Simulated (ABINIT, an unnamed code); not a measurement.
# AlAs (F-43m): third-order response, part 2 of 3

Wanted: vibrational spectra of AlAs (F-43m) from linear and non-linear response.

ABINIT 10.8.3; DFT LDA, scalar-relativistic, plane waves, PseudoDojo norm-conserving pseudopotentials.

So far. Step 3 (Ground state): The cell stands at -11 GPa: the relaxation ran with a smoothed cutoff, and the difference is a stress of the finite basis. A stress of this size shows a cutoff too low for these files. The relaxed cell has a = 5.627 Å (conventional setting).

**6. Modes with the sum rule**

anaddb reads the merged derivatives, imposes the acoustic sum rule and charge neutrality, and adds the LO-TO term along chosen directions.

File anaddb.abi:

```
ddb_filepath "gamma_DDB"
output_file "anaddb.abo"
outdata_prefix "anaddb"
asr 1
chneut 1
enunit 2
eivec 1
nph1l 1
qph1l 0.0 0.0 0.0 1.0
dieflag 1
nph2l 3
qph2l 
    1.0 0.0 0.0 0.0
    0.0 0.0 1.0 0.0
    1.0 1.0 1.0 0.0
nlflag 1
ramansr 1
alphon 1
prtmbm 1
```

File mrgddb.in:

```
gamma_DDB
merged
3
dfpt_gammao_DS2_DDB
dfpt_gammao_DS3_DDB
gso_DDB
```

On the command line:

```console
$ mrgddb < mrgddb.in > mrgddb.log
$ OMP_NUM_THREADS=1 anaddb anaddb.abi > anaddb.log
```

anaddb.abo, the main output file:

```text
[banners, grids, parts of the stress and lines that vanish by symmetry left out]
-outvars_anaddb: echo values of input variables ----------------------

 Flags :
[...]
Dielectric Tensor and Effective Charges
[...]
Effective charge tensors after
[...]
1          1       -0.000000001       -0.000000000       -0.000000000
[...]
1          2        0.000000001       -0.000000001       -0.111643335
[...]
1          3       -0.000000001       -0.111643335       -0.000000001
[...]
2          1        0.000000001        0.000000000        0.000000000
[...]
2          2       -0.000000001        0.000000001        0.111643335
[...]
2          3        0.000000001        0.111643335        0.000000001
[...]
Phonon wavevector (reduced coordinates) :  0.00000  0.00000  0.00000
 Phonon energies in Hartree :
[...]
Phonon energies in meV     :
-  0.000000E+00  0.000000E+00  0.000000E+00  4.443691E+01  4.443691E+01
-  4.443691E+01
 Phonon frequencies in cm-1    :
-  0.000000E+00  0.000000E+00  0.000000E+00  3.584078E+02  3.584078E+02
-  3.584078E+02
 Phonon frequencies in Thz     :
-  0.000000E+00  0.000000E+00  0.000000E+00  1.074480E+01  1.074480E+01
-  1.074480E+01
 Phonon energies in Kelvin  :
-  0.000000E+00  0.000000E+00  0.000000E+00  5.156689E+02  5.156689E+02
-  5.156689E+02
[...]
-  1  0.00000000E+00  0.00000000E+00  2.32020415E-03
-     0.00000000E+00  0.00000000E+00  0.00000000E+00
-  2  0.00000000E+00  0.00000000E+00  2.32020408E-03
-     0.00000000E+00  0.00000000E+00  0.00000000E+00
[...]
-  1  0.00000000E+00  2.32020415E-03  0.00000000E+00
-     0.00000000E+00  0.00000000E+00  0.00000000E+00
-  2  0.00000000E+00  2.32020408E-03  0.00000000E+00
-     0.00000000E+00  0.00000000E+00  0.00000000E+00
[...]
-  1  2.32020415E-03  0.00000000E+00  0.00000000E+00
-     0.00000000E+00  0.00000000E+00  0.00000000E+00
-  2  2.32020408E-03  0.00000000E+00  0.00000000E+00
-     0.00000000E+00  0.00000000E+00  0.00000000E+00
[...]
-  1  0.00000000E+00  0.00000000E+00  3.86630686E-03
-     0.00000000E+00  0.00000000E+00  0.00000000E+00
-  2  0.00000000E+00  0.00000000E+00 -1.39237451E-03
-     0.00000000E+00  0.00000000E+00  0.00000000E+00
[...]
-  1  0.00000000E+00 -3.86630686E-03  0.00000000E+00
-     0.00000000E+00  0.00000000E+00  0.00000000E+00
-  2  0.00000000E+00  1.39237451E-03  0.00000000E+00
-     0.00000000E+00  0.00000000E+00  0.00000000E+00
[...]
-  1  3.86630686E-03  0.00000000E+00  0.00000000E+00
-     0.00000000E+00  0.00000000E+00  0.00000000E+00
-  2 -1.39237451E-03  0.00000000E+00  0.00000000E+00
-     0.00000000E+00  0.00000000E+00  0.00000000E+00
[...]
-     1          0.000000    -0.000000     0.000000     0.000000
-     2         -0.000000     0.000000    -0.000000     0.000000
-     3          0.000000     0.000000    -0.000000     0.000000
-     4          0.000000    -0.000000     2.760503     2.760503
-     5          0.000000    -2.760503    -0.000000     2.760503
-     6          2.760503    -0.000000    -0.000000     2.760503
[...]
-   1     Real    0.0000E+00  0.0000E+00  0.0000E+00  0.0000E+00  0.0000E+00  0.0000E+00  0.0000E+00
[...]
-   2     Real    0.0000E+00  0.0000E+00  0.0000E+00  0.0000E+00  0.0000E+00  0.0000E+00  0.0000E+00
[...]
-   3     Real    0.0000E+00  0.0000E+00  0.0000E+00  0.0000E+00  0.0000E+00  0.0000E+00  0.0000E+00
[...]
-   4     Real    0.0000E+00  0.0000E+00  1.2869E-04  0.0000E+00  0.0000E+00  0.0000E+00  1.2869E-04
[...]
-   5     Real    0.0000E+00  1.2869E-04  0.0000E+00  0.0000E+00  0.0000E+00  0.0000E+00  1.2869E-04
[...]
-   6     Real    1.2869E-04  0.0000E+00  0.0000E+00  0.0000E+00  0.0000E+00  0.0000E+00  1.2869E-04
[...]
-        -0.000000000      -0.000000000      -0.000000000
-        -0.000000000       0.000000000      -0.000000000
[...]
Phonon at Gamma, with non-analyticity in the
[...]
Phonon energies in Hartree :
[...]
Phonon energies in meV     :
-  0.000000E+00  0.000000E+00  0.000000E+00  4.443691E+01  4.443691E+01
-  4.873523E+01
 Phonon frequencies in cm-1    :
-  0.000000E+00  0.000000E+00  0.000000E+00  3.584078E+02  3.584078E+02
-  3.930762E+02
 Phonon frequencies in Thz     :
-  0.000000E+00  0.000000E+00  0.000000E+00  1.074480E+01  1.074480E+01
-  1.178413E+01
 Phonon energies in Kelvin  :
-  0.000000E+00  0.000000E+00  0.000000E+00  5.156689E+02  5.156689E+02
-  5.655489E+02
[...]
-  1  0.00000000E+00  0.00000000E+00  2.32020415E-03
[...]
-  2  0.00000000E+00  0.00000000E+00  2.32020408E-03
[...]
Phonon at Gamma, with non-analyticity in the
[...]
Phonon energies in Hartree :
[...]
Phonon energies in meV     :
-  0.000000E+00  0.000000E+00  0.000000E+00  4.443691E+01  4.443691E+01
-  4.873523E+01
 Phonon frequencies in cm-1    :
-  0.000000E+00  0.000000E+00  0.000000E+00  3.584078E+02  3.584078E+02
-  3.930762E+02
 Phonon frequencies in Thz     :
-  0.000000E+00  0.000000E+00  0.000000E+00  1.074480E+01  1.074480E+01
-  1.178413E+01
 Phonon energies in Kelvin  :
-  0.000000E+00  0.000000E+00  0.000000E+00  5.156689E+02  5.156689E+02
-  5.655489E+02
[...]
Phonon at Gamma, with non-analyticity in the
[...]
Phonon energies in Hartree :
[...]
Phonon energies in meV     :
-  0.000000E+00  0.000000E+00  0.000000E+00  4.443691E+01  4.443691E+01
-  4.873523E+01
 Phonon frequencies in cm-1    :
-  0.000000E+00  0.000000E+00  0.000000E+00  3.584078E+02  3.584078E+02
-  3.930762E+02
 Phonon frequencies in Thz     :
-  0.000000E+00  0.000000E+00  0.000000E+00  1.074480E+01  1.074480E+01
-  1.178413E+01
 Phonon energies in Kelvin  :
-  0.000000E+00  0.000000E+00  0.000000E+00  5.156689E+02  5.156689E+02
-  5.655489E+02
[...]
-  1  0.00000000E+00  2.32020413E-03  2.45671894E-07
[...]
-  2  0.00000000E+00  2.32020407E-03  2.45675880E-07
[...]
-  1  2.32020415E-03  0.00000000E+00  0.00000000E+00
[...]
-  2  2.32020408E-03  0.00000000E+00  0.00000000E+00
[...]
-  1  5.69006470E-04  2.40461150E-03 -2.97361797E-03
[...]
-  2 -2.04916510E-04 -8.65973628E-04  1.07089014E-03
[...]
-  1  3.10512224E-03 -2.04533518E-03 -1.05978706E-03
[...]
-  2 -1.11824882E-03  7.36587311E-04  3.81661505E-04
[...]
-        -0.000000000       0.000000000      -0.000000000
-        -0.000000000      -0.000000000       0.000000000
[...]
-         0.000000000       0.007827633      -0.006329803
-         0.007827633      -0.000000000      -0.001497830
-        -0.006329803      -0.001497830       0.000000000
[...]
-        -0.000000000       0.002789741       0.005384058
-         0.002789741       0.000000000      -0.008173799
-         0.005384058      -0.008173799       0.000000000
[...]
Direction                     Dielectric constant
[...]
0.00000   0.00000   1.00000     11.96713364
   1.00000   1.00000   1.00000     11.96713364
-
```

Read from the output:

* mean static dielectric constant: 11.97
* highest mode moved by the LO-TO term: 393.1 cm⁻¹

No LO-TO term; unit eigenvectors of the mass-weighted matrix, from anaddb's displacements. The modes at Γ (shares of kinetic energy by element, %):

```
mode  frequency (cm⁻¹)  symmetry  Al %  As %
   1               0.0  acoustic    26    74
   2               0.0  acoustic    26    74
   3               0.0  acoustic    26    74
   4             358.4        T2    74    26
   5             358.4        T2    74    26
   6             358.4        T2    74    26
```

Displacements in mode 6 (358.4 cm⁻¹), the largest set to 1:
```
Al1  1.00  0.00  0.00
As2 -0.36  0.00  0.00
```

Trace of the oscillator strength, degenerate modes summed. Infrared lines, with heights relative to the strongest:

```
position (cm⁻¹)  lines merged  IR intensity, relative
            358             3                     100
```

From anaddb's Raman susceptibilities, degenerate modes summed; transverse modes, the longitudinal lines of polar modes are not listed. Lines of the Raman spectrum (strongest = 100):

```
position (cm⁻¹)  lines merged  Raman activity (Å⁴/amu), powder, relative
            358             3                                        100
```

Static dielectric tensor (ions relaxed, fixed cell):

```
11.97  0.00  0.00
 0.00 11.97  0.00
 0.00  0.00 11.97
```

Non-linear optical d (pm/V). Tensor:

```
field along  xx  yy  zz     yz     xz     xy
          x   0   0   0  34.22      0      0
          y   0   0   0      0  34.22      0
          z   0   0   0      0      0  34.22
```

Before neutrality was imposed the Born charges missed it by 0.081 e, so ε₀, the LO modes and the intensities above are not converged in mesh or cutoff.

**7. Sum rules set otherwise (asr 0)**

Without the rule the raw error of the acoustic modes shows.

Edit anaddb.abi of step 6 so:

```diff
@@ -3,4 +3,4 @@
 outdata_prefix "anaddb"
-asr 1
-chneut 1
+asr 0
+chneut 0
 enunit 2
```

mrgddb.in is that of step 6.

anaddb.abo, the main output file:

```text
[banners, grids, parts of the stress and lines that vanish by symmetry left out]
-outvars_anaddb: echo values of input variables ----------------------

 Flags :
[...]
Dielectric Tensor and Effective Charges
[...]
Effective charge tensors after
[...]
1          1       -0.000000001       -0.000000000       -0.000000000
[...]
1          2        0.000000001       -0.000000001       -0.111643335
[...]
1          3       -0.000000001       -0.111643335       -0.000000001
[...]
2          1        0.000000001        0.000000000        0.000000000
[...]
2          2       -0.000000001        0.000000001        0.111643335
[...]
2          3        0.000000001        0.111643335        0.000000001
[...]
Phonon wavevector (reduced coordinates) :  0.00000  0.00000  0.00000
 Phonon energies in Hartree :
[...]
Phonon energies in meV     :
-  1.780901E-01  1.780901E-01  1.780902E-01  4.443703E+01  4.443703E+01
-  4.443703E+01
 Phonon frequencies in cm-1    :
-  1.436394E+00  1.436394E+00  1.436394E+00  3.584089E+02  3.584089E+02
-  3.584089E+02
 Phonon frequencies in Thz     :
-  4.306200E-02  4.306200E-02  4.306201E-02  1.074483E+01  1.074483E+01
-  1.074483E+01
 Phonon energies in Kelvin  :
-  2.066650E+00  2.066650E+00  2.066650E+00  5.156704E+02  5.156704E+02
-  5.156704E+02
[...]
-  1  0.00000000E+00  4.69306171E-07  2.32024144E-03
-     0.00000000E+00  0.00000000E+00  0.00000000E+00
-  2  0.00000000E+00  4.69295885E-07  2.32019058E-03
-     0.00000000E+00  0.00000000E+00  0.00000000E+00
[...]
-  1  0.00000000E+00  2.32024144E-03 -4.69306471E-07
-     0.00000000E+00  0.00000000E+00  0.00000000E+00
-  2  0.00000000E+00  2.32019058E-03 -4.69296185E-07
-     0.00000000E+00  0.00000000E+00  0.00000000E+00
[...]
-  1  2.32024148E-03  0.00000000E+00  0.00000000E+00
-     0.00000000E+00  0.00000000E+00  0.00000000E+00
-  2  2.32019063E-03  0.00000000E+00  0.00000000E+00
-     0.00000000E+00  0.00000000E+00  0.00000000E+00
[...]
-  1  0.00000000E+00  2.27927726E-07  3.86628444E-03
-     0.00000000E+00  0.00000000E+00  0.00000000E+00
-  2  0.00000000E+00  0.00000000E+00 -1.39239692E-03
-     0.00000000E+00  0.00000000E+00  0.00000000E+00
[...]
-  1  3.14317858E-07  3.86628443E-03 -2.27935584E-07
-     0.00000000E+00  0.00000000E+00  0.00000000E+00
-  2 -1.13197884E-07 -1.39239691E-03  0.00000000E+00
-     0.00000000E+00  0.00000000E+00  0.00000000E+00
[...]
-  1  3.86628444E-03 -3.14323557E-07  0.00000000E+00
-     0.00000000E+00  0.00000000E+00  0.00000000E+00
-  2 -1.39239691E-03  1.13199936E-07  0.00000000E+00
-     0.00000000E+00  0.00000000E+00  0.00000000E+00
[...]
-     1          0.000000    -0.000000    -0.057465     0.057465
-     2         -0.000000    -0.057465     0.000000     0.057465
-     3         -0.057465    -0.000000     0.000000     0.057465
-     4         -0.000000    -0.000000     2.736036     2.736036
-     5          0.000000     2.736036     0.000000     2.736036
-     6          2.736036    -0.000000     0.000000     2.736036
[...]
-   1     Real    0.0000E+00  0.0000E+00  3.5555E-08  0.0000E+00  0.0000E+00  0.0000E+00  3.5555E-08
[...]
-   2     Real    0.0000E+00  3.5555E-08  0.0000E+00  0.0000E+00  0.0000E+00  0.0000E+00  3.5555E-08
[...]
-   3     Real    3.5555E-08  0.0000E+00  0.0000E+00  0.0000E+00  0.0000E+00  0.0000E+00  3.5555E-08
[...]
-   4     Real    0.0000E+00  0.0000E+00  1.2641E-04  0.0000E+00  0.0000E+00  0.0000E+00  1.2641E-04
[...]
-   5     Real    0.0000E+00  1.2641E-04  0.0000E+00  0.0000E+00  0.0000E+00  0.0000E+00  1.2641E-04
[...]
-   6     Real    1.2641E-04  0.0000E+00  0.0000E+00  0.0000E+00  0.0000E+00  0.0000E+00  1.2641E-04
[...]
-        -0.000000000      -0.000000098      -0.000000000
-        -0.000000098      -0.000000000      -0.000000000
[...]
Phonon at Gamma, with non-analyticity in the
[...]
Phonon energies in Hartree :
[...]
Phonon energies in meV     :
-  1.780901E-01  1.780901E-01  3.521131E-01  4.443703E+01  4.443703E+01
-  4.866295E+01
 Phonon frequencies in cm-1    :
-  1.436394E+00  1.436394E+00  2.839983E+00  3.584089E+02  3.584089E+02
-  3.924931E+02
 Phonon frequencies in Thz     :
-  4.306200E-02  4.306200E-02  8.514056E-02  1.074483E+01  1.074483E+01
-  1.176665E+01
 Phonon energies in Kelvin  :
-  2.066650E+00  2.066650E+00  4.086102E+00  5.156704E+02  5.156704E+02
-  5.647101E+02
[...]
-  1  0.00000000E+00  4.68939731E-07  2.32024144E-03
[...]
-  2  0.00000000E+00  4.68929453E-07  2.32019058E-03
[...]
Phonon at Gamma, with non-analyticity in the
[...]
Phonon energies in Hartree :
[...]
Phonon energies in meV     :
-  1.780901E-01  1.780902E-01  3.521131E-01  4.443703E+01  4.443703E+01
-  4.866295E+01
 Phonon frequencies in cm-1    :
-  1.436394E+00  1.436394E+00  2.839983E+00  3.584089E+02  3.584089E+02
-  3.924931E+02
 Phonon frequencies in Thz     :
-  4.306200E-02  4.306201E-02  8.514056E-02  1.074483E+01  1.074483E+01
-  1.176665E+01
 Phonon energies in Kelvin  :
-  2.066650E+00  2.066650E+00  4.086102E+00  5.156704E+02  5.156704E+02
-  5.647101E+02
[...]
Phonon at Gamma, with non-analyticity in the
[...]
Phonon energies in Hartree :
[...]
Phonon energies in meV     :
-  1.780901E-01  1.780901E-01  3.521131E-01  4.443703E+01  4.443703E+01
-  4.866295E+01
 Phonon frequencies in cm-1    :
-  1.436394E+00  1.436394E+00  2.839983E+00  3.584089E+02  3.584089E+02
-  3.924931E+02
 Phonon frequencies in Thz     :
-  4.306200E-02  4.306201E-02  8.514056E-02  1.074483E+01  1.074483E+01
-  1.176665E+01
 Phonon energies in Kelvin  :
-  2.066650E+00  2.066650E+00  4.086102E+00  5.156704E+02  5.156704E+02
-  5.647101E+02
[...]
-  1  2.29275209E-04  1.51396145E-03 -1.74323669E-03
[...]
-  2  2.29270184E-04  1.51392827E-03 -1.74319848E-03
[...]
-  1  1.88054419E-03 -1.13883031E-03 -7.41713977E-04
[...]
-  2  1.88050297E-03 -1.13880535E-03 -7.41697720E-04
[...]
-  1  5.69033566E-04  2.40457755E-03 -2.97361111E-03
[...]
-  2 -2.04930753E-04 -8.65980353E-04  1.07091111E-03
[...]
-  1  3.10509867E-03 -2.04534686E-03 -1.05975181E-03
[...]
-  2 -1.11826481E-03  7.36607641E-04  3.81657164E-04
[...]
-         0.000000031       0.000000000      -0.000000080
-         0.000000048      -0.000000080       0.000000000
[...]
-         0.000000000       0.007827660      -0.006329750
-         0.007827660      -0.000000000      -0.001497910
-        -0.006329750      -0.001497910       0.000000000
[...]
-        -0.000000000       0.002789664       0.005384120
-         0.002789664       0.000000000      -0.008173785
-         0.005384120      -0.008173785       0.000000000
[...]
Direction                     Dielectric constant
[...]
0.00000   0.00000   1.00000     11.93159026
   1.00000   1.00000   1.00000     11.93159026
-
```

Numbers from this step:

```yaml
mean_static_dielectric_constant: 11.93
```

Zone-centre frequencies as printed; negative means imaginary. Modes:

```
mode  frequency (cm⁻¹)
   1              1.44
   2              1.44
   3              1.44
   4             358.4
   5             358.4
   6             358.4
```

(Part 2 of 3 ends here.)

[Host names and launcher messages were left out of these logs when they were recorded.]

[Logs are printed without paths, hosts, clocks, repeated set-up lines and the standing remarks that a program may print on its own settings, such as how far it seeks lower states.]

[Hosts, paths, dates, database ids (printed as entryN), source tags and the programs' standing remarks are cut or masked in the printed files.]
